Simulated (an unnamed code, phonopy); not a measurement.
```json
{"subject": "Grüneisen parameters and expansion of Cu (Copper, Fm-3m)", "lattice_ang": [[0.0, 1.759, 1.759], [1.759, 0.0, 1.759], [1.759, 1.759, 0.0]], "atoms": [["Cu", 0.0, 0.0, 0.0]], "method": "DFT LDA, scalar-relativistic, plane waves, PAW; PAW set soft_1", "program": "unnamed code and phonopy 4.10.0", "settings_of_one_run": "cutoff 420 eV, 20×20×20 k-mesh, Methfessel-Paxton occupations, smearing width 0.2 eV, search for lower states off, 4×4×4 q-mesh, PAW set soft 1", "cost": "15 runs, 9.3 min in all on 8 threads of Arm Neoverse V1, shared host (the runs of this entry)", "notes": "The fit leaves out the electrons’ free energy, which adds to C_P and to the expansion of a metal at high temperature.", "results": {"volume_expansion_coefficient_at_300_k": "42.73 1e-6/K", "isothermal_bulk_modulus_at_300_k": "175.1 GPa", "c_p_at_300_k": "24.09 J/mol-atom/K", "grueneisen_parameter_at_300_k": "2.123", "mean_mode_grueneisen_parameter_at_300_k": "2.08"}}
```

[Logs are printed without paths, hosts, clocks, repeated set-up lines and the standing remarks that a program may print on its own settings, such as how far it seeks lower states.]

[Hosts, paths, dates, database ids (printed as entryN), source tags and the programs' standing remarks are cut or masked in the printed files.]

[A step with changed settings may run another functional than the one named; its input shows which.]
